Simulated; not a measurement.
# V_Sr (+1) in a 54-atom cell of SrO (Fm-3m), part 2 of 2

Aim: the structure, spin and electronic states of V_Sr in SrO (Fm-3m) with charge +1. The model is a cell of 54 host atoms with 1 Sr taken out.

Plane-wave PAW DFT, r2SCAN; relaxation and single points of a defect supercell at fixed charge in a uniform background.

So far: The structure; Geometry, r2SCAN.

## Step 3: Levels and charges at this geometry

Level of this step: plane-wave PAW DFT, r2SCAN; single point of a charged defect supercell on the structure relaxed with r2SCAN; PAW set soft_1.

Defect states can disperse in a cell of this size, so the energy is taken again at a 2×2×2 shifted mesh, on the relaxed structure. This run also reports how far each state near the gap is spread, and the spin density at the nuclei.

The sampling is now a 2×2×2 shifted mesh.

Input file qp1_M1.point/input.yaml:

```yaml
crystal:
  checkpoint: "../qp1_M1.relax_smeared.run"
  host: checkpoint
total_charge: 1
basis:
  ecutwfc: 500
  xc_grid: 2
hamiltonian:
  xc: r2scan
  pseudopotentials: { kind: paw, paw: { folder: soft_1 } }
kpoints:
  mp_grid: { grid: [2, 2, 2], shift: [0.5, 0.5, 0.5] }
magnetization:
  spin_polarized: true
  initial_magnetization: 1
  spin_locking: { lock_magnetization: hard }
scf:
  occupations: { method: fermi_dirac, width: 0.01 }
  max_iter: 60
output:
  forces: true
  eigenvalues: true
  charged_corrections:
    epsilon: 3.86
    static_epsilon: 21.43
    defect_position: [0.5, 0.5, 0.5]
  eigenstates: { localisation: true }
  populations: true
  efg: {}
checkpoint:
  read: "../qp1_M1.relax_smeared.run"
  write: "../qp1_M1.point.run"
  compress: false
  write_wavefunctions: false
  write_every: 100000
```

On the command line:

```
dft run input.yaml --threads 8 --pin off --max-ram 15073MiB --backend cpu --events-out ev --progress --plain --runs-dir out
```

Numbers of over 12 decimals in the logs are rounded to 6 here.

What it wrote:

```text
[...]
crystal.checkpoint: the structure is that of <dir>, a `relax` run, at its step 8: its result, under r2scan at a charge of 1 e; 53 atoms read, 0 with a starting moment; crystal.structure_sha256 for this input is
Sr: output.efg is read without spin–orbit coupling, which moves field gradients at and beside such atoms by some per cent and up to a factor of two; PAW files take it under magnetization.noncollinear and magnetization.spin_orbit
[...]
Crystal: 53 atoms, lattice volume = 886.401 Å³
Basis set: ecut = 500 eV, 22419 PW (Γ), exchange–correlation on 160×160×160 points (8 copies of the dense FFT grid, shifted against one another)
Bands: 264, of which v1, the nominal top of the filled ones, is band 211 counted from 1 (210 counted from 0)
Symmetry: 1 space group operations
[...]
k-points: 4 of 8 (time reversal used)
[...]
Stability of the state it starts from, as read at its close in the collinear treatment: not read, because the mixer in use, unlike msr1, does not test its closes by its own steps (another_mixer); its run was given moments
Starting moments: Σ|m| = 1 μB on 53 of 53 sites; this step starts from the density that it was given
[...]
SCF iter   1: F=—  HF=-107874.214526 eV  |F-HF|=—  |Δ(HF+E_count)|=         —  Δρ=2.21e-3 (↑1.34e-3 ↓2.21e-3)  dr2=4.63e-2  dr2_τ=7.68e-4  dr2_m=1.48e-2  M=1.000 μB ∫|m|=3.000 μB  β_m=1.20  ethr=1.14e-5  ⟨swp⟩=11.5  Hψ=18814  notcnv=0  defer=45
[...]
spin=Collinear: Kerker preconditioning applied to the charge; magnetization (m = ρ↑ − ρ↓) channel mixes plain (no charge-response kernel on spin).
SCF iter   2: F=—  HF=-107874.221191 eV  |F-HF|=—  |Δ(HF+E_count)|=   6.67e-3  Δρ=1.37e-3 (↑1.13e-3 ↓1.37e-3)  dr2=4.33e-2  dr2_τ=2.18e-4  dr2_m=1.96e-3  M=1.000 μB ∫|m|=2.984 μB  β_m=1.20  ethr=1.10e-5  ⟨swp⟩=2.8  Hψ=4020  notcnv=0  defer=281  κ⁻¹=1.0e0(r=1)
[...]
SCF iter  25: F=-107874.227495 eV  HF=-107874.227495 eV  |F-HF|=9.17e-10  |Δ(HF+E_count)|=   4.34e-8  Δρ=1.82e-6 (↑1.71e-6 ↓1.82e-6)  dr2=8.89e-8  dr2_τ=6.84e-10  dr2_m=1.64e-9  M=1.000 μB ∫|m|=2.889 μB  ethr=2.38e-11  ⟨swp⟩=17.0  Hψ=12475  notcnv=0
SCF 1 converged in 25 iterations: F = -107874.227495 eV  dr2 = 8.89e-8
[...]
this state was not tested for a lower state beside it, because the mixer in use, unlike msr1, does not test its closes by its own steps (another_mixer; see scf.mixing.algorithm and scf.lower_state_search)
SCF converged after 25 iterations
Magnetization: 1.0000 μB (211.0000 up, 210.0000 down)
Absolute magnetization: 2.9005 μB (∫|ρ↑−ρ↓|, with the PAW one-centre terms)
[...]
Per-site moments (μB) at R_I (Å): [(-0.000472369, 1.047173), (-0.036574, 1.034531), (-0.000358589, 1.047649), [... 50 left out ...]
Free energy (F): -107874.227495 eV
[...]
Internal energy: -107874.218200 eV  (E = F + TS)
E sigma→0 (E₀):  -107874.222848 eV
Entropy (-TS):   -0.009294 eV (-0.175 meV/atom)
Fermi energy:    7.437585 (↑ 7.422255, ↓ 7.437585) eV
[...]
--- Forces (eV/Å), atoms counted from 1 ---
  atom   1  Sr    -0.01719100     0.03231359     0.00186303
  atom   2  O      0.00334293     0.00253662    -0.00277733
  [... 12 atoms left out ...]
  atom  15  Sr     0.03010551    -0.03798895     0.00980350
  [... 9 atoms left out ...]
  atom  25  Sr    -0.02045139    -0.03479723    -0.00495893
  [... 2 atoms left out ...]
  atom  28  Sr     0.01860511     0.03035805     0.00810774
  atom  29  O     -0.00614248    -0.01152719    -0.00175313
  [... 3 atoms left out ...]
  atom  33  O     -0.02068479     0.02469945    -0.01119082
  [... 1 atom left out ...]
  atom  35  O     -0.02615650     0.01648193     0.00440900
  [... 2 atoms left out ...]
  atom  38  Sr    -0.02887204     0.04050473    -0.01299403
  [... 6 atoms left out ...]
  atom  45  O      0.02893564    -0.01583929    -0.00457091
  [... 1 atom left out ...]
  atom  47  O      0.01939445    -0.02150160     0.01251691
  [... 3 atoms left out ...]
  atom  51  O      0.00646801     0.01124096    -0.00159837
  [... 2 atoms left out ...]
  max |Σ_I F_I| component: 5.44e-3 eV/Å
--- PAW observables at the nuclei: V_zz in 10²¹ V/m², potentials from the cell's mean, atoms counted from 1 ---
  [... 28 lines on atoms farther from the defect left out ...]
  atom  15  Sr V_zz =    -1.804455   η = 0.9638   by run symmetry: allowed
            electrostatic potential = -5511.585939 V   contact ρ = 414135.997441 e/Å³   contact ρ_s (e/Å³): all electrons -0.210660, valence -0.204441
  [... 18 lines on atoms farther from the defect left out ...]
  atom  25  Sr V_zz =    +1.728284   η = 0.9744   by run symmetry: allowed
[...]
atom  28  Sr V_zz =    +1.705913   η = 0.9816   by run symmetry: allowed
[...]
atom  29  O  V_zz =    +8.317734   η = 0.0093   by run symmetry: allowed
[...]
atom  33  O  V_zz =    +4.958019   η = 0.1840   by run symmetry: allowed
[...]
atom  35  O  V_zz =    +4.852977   η = 0.1611   by run symmetry: allowed
[...]
atom  38  Sr V_zz =    -1.803070   η = 0.9699   by run symmetry: allowed
[...]
atom  45  O  V_zz =    +4.754666   η = 0.1654   by run symmetry: allowed
[...]
atom  47  O  V_zz =    +5.021527   η = 0.1808   by run symmetry: allowed
[...]
atom  51  O  V_zz =    +8.246164   η = 0.0107   by run symmetry: allowed
[...]
--- Charged-cell corrections in eV (Makov–Payne, q = +1.000 e, ε = 3.860 of the electrons, 21.430 with the ions) ---
[...]
E_corr1          = +0.560829  (monopole, q²α_M/2εL)
  F Makov-Payne    = n/a  (the rows are of the electrons' constant alone; dft place-levels tells what screens the charge)
[...]
--- Band table (eV; the first three rows and the last of 8) ---
[...]
[... further k-points left out ...]
--- Löwdin populations: 53 sites ---
  site symbol       q [e]    m [muB]
     0     Sr      8.3203    -0.0017
     1      O      7.2641    -0.0393
  [... 12 atoms left out ...]
    14     Sr      8.3106    -0.0037
  [... 9 atoms left out ...]
    24     Sr      8.3105    -0.0039
  [... 2 atoms left out ...]
    27     Sr      8.3105    -0.0039
    28      O      7.1991    -0.3331
  [... 3 atoms left out ...]
    32      O      7.2508     0.2249
  [... 1 atom left out ...]
    34      O      7.2544     0.2157
  [... 2 atoms left out ...]
    37     Sr      8.3106    -0.0037
  [... 6 atoms left out ...]
    44      O      7.2562     0.2119
  [... 1 atom left out ...]
    46      O      7.2496     0.2272
  [... 3 atoms left out ...]
    50      O      7.2005    -0.3306
  [... 2 atoms left out ...]
  spilling = 0.017276 (of n_electrons = 421.000000)
```

Elapsed: 3.3 min, on 8 threads of Arm Neoverse V2, shared host; peak memory 9.9 GiB.

Reading the cycles: dr2 is the Hartree energy of the density residual (eV), the measure of convergence; HF is the Harris–Foulkes estimate of the energy, which meets the free energy F at convergence.

Under r2SCAN at a 2×2×2 shifted mesh the largest force component on this structure is 0.08 eV/Å.

States next to the filling edge at the first k-point, on the run's own zero (eigenstates.tsv). The participation number counts the atoms that a state is spread over, of 53; bands count from 0.

| spin | band | energy (eV) | occupation | participation | largest share on | share |
| --- | --- | --- | --- | --- | --- | --- |
| down | 203 | 7.353 | 1.00 | 22.5 | O31 | 0.08 |
| down | 204 | 7.360 | 1.00 | 21.8 | O12 | 0.08 |
| down | 205 | 7.373 | 1.00 | 21.0 | O26 | 0.08 |
| down | 206 | 7.379 | 1.00 | 24.3 | O27 | 0.07 |
| down | 207 | 7.394 | 0.99 | 22.6 | O41 | 0.07 |
| down | 208 | 7.400 | 0.98 | 25.2 | O33 | 0.07 |
| down | 209 | 7.461 | 0.09 | 24.0 | O53 | 0.06 |
| down | 210 | 7.476 | 0.02 | 22.7 | O31 | 0.06 |
| down | 211 | 7.553 | 0.00 | 8.6 | O47 | 0.16 |
| down | 212 | 12.030 | 0.00 | 46.4 | Sr1 | 0.03 |
| down | 213 | 12.067 | 0.00 | 46.8 | Sr15 | 0.03 |
| up | 205 | 7.293 | 1.00 | 20.6 | O8 | 0.06 |
| up | 206 | 7.298 | 1.00 | 25.4 | O29 | 0.07 |
| up | 207 | 7.315 | 1.00 | 23.6 | O20 | 0.06 |
| up | 208 | 7.327 | 1.00 | 16.2 | O12 | 0.09 |
| up | 209 | 7.341 | 1.00 | 25.1 | O53 | 0.06 |
| up | 210 | 7.380 | 0.99 | 20.1 | O20 | 0.07 |
| up | 211 | 7.510 | 0.00 | 5.9 | O29 | 0.27 |
| up | 212 | 12.030 | 0.00 | 46.3 | Sr1 | 0.03 |
| up | 213 | 12.069 | 0.00 | 46.8 | Sr15 | 0.03 |
| up | 214 | 12.078 | 0.00 | 47.6 | Sr3 | 0.03 |
| up | 215 | 12.585 | 0.00 | 43.8 | Sr17 | 0.04 |

Löwdin populations of the atoms near the centre, and their excess over far atoms of the same element, which can also hold differences between inequivalent host sites (the log counts sites from 0):

| atom | distance from the centre (Å) | electrons | excess |
| --- | --- | --- | --- |
| O35 | 2.72 | 7.254 | -0.079 |
| O47 | 2.72 | 7.250 | -0.083 |
| O33 | 2.72 | 7.251 | -0.082 |
| O45 | 2.72 | 7.256 | -0.077 |
| O51 | 2.76 | 7.201 | -0.133 |
| O29 | 2.76 | 7.199 | -0.134 |
| Sr28 | 3.53 | 8.311 | -0.006 |
| Sr15 | 3.53 | 8.311 | -0.006 |

The largest moments in the atoms' spheres: O29 -0.30, O51 -0.30, O47 0.21, O33 0.21, O35 0.20, O45 0.19 μB.

From the caveats of place-levels on the r2SCAN run of this state at a 2×2×2 shifted mesh, each cut to its opening words:

- charge +1 (1 μB): it parts from the run at its places by a charge that spreads by about 2.7 Å along one vector (1.5 Å or more is wide), by its potential at epsilon 3.86, taken [...]
- charge +1 (1 μB): a band-filling correction moves a carrier to the host's band edge, which changes its energy by -0.057 eV
- charge +1 (1 μB): its alignment with the host at atomic sites is doubtful: the cell is too small to show whether the defect's potential has decayed: take a larger one
- charge +1 (1 μB): its moments are held at its close (magnetization.spin_locking), by a field of 0.008 eV a Bohr magneton, and its energy and levels are of the state that this [...]
- charge +1 (1 μB): flagged: stability check not made

## Step 4: Outcome

| Quantity | Value |
| --- | --- |
| charge | +1 |
| total moment | 1.00 μB, locked in the input |
| energy gained in the first finished relaxation of this state as set up | 1.04 eV, from the randomly displaced start |
| largest displacement from the ideal sites | 0.22 Å |
| atoms nearest to the centre | O 2.72, O 2.72, O 2.72, O 2.72, O 2.76, O 2.76 Å |
| states at the filling edge | filled in part |
| largest moment in an atom's sphere | -0.30 μB on O29; 1 other comes within a tenth of that |

In words: At charge +1 the cell relaxes by 1.04 eV from its start (a figure that depends in part on that start) in its first finished relaxation; after the last one (r2SCAN) atoms stand up to 0.22 Å from the ideal sites. place-levels (r2SCAN) holds charge +1 at 1 μB, and puts (+1/0) at -0.12 eV (with band filling) above the valence top, with a gap of 3.78 eV. The energy fell by 1.039 eV from the randomly displaced start; against the sites as typed, O51 ends farthest off, by 0.22 Å, once the mean shift is taken out. Against a neutral run at the same places, place-levels reads the difference in charge as wide (2.67 Å where it is widest against the cell, wide from 1.52 Å); the carrier so read can be that of either run. Under r2SCAN at a 2×2×2 shifted mesh, some levels at the filling edge are filled in part, under a smearing of 0.01 eV. Under r2SCAN at a 2×2×2 shifted mesh, the place-levels run that reads this state adds a band-filling term of -0.06 eV, which it does where it finds carriers beyond a band edge of the host. Fixed occupations did not converge here, and a width of 0.01 eV did. Keep in mind: r2SCAN makes the gap too small and tends to spread out bound carriers.

[Logs are printed without paths, hosts, clocks, repeated set-up lines and the standing remarks that a program may print on its own settings, such as how far it seeks lower states.]

[Hosts, paths, dates, database ids (printed as entryN), source tags and the programs' standing remarks are cut or masked in the printed files.]

[A defect's name tells the site on which it was built; relaxed atoms can leave that site.]

[For some hosts the program warned that the k-mesh of the response run may be too coarse for force constants and the static dielectric constant; such warnings are not shown here.]
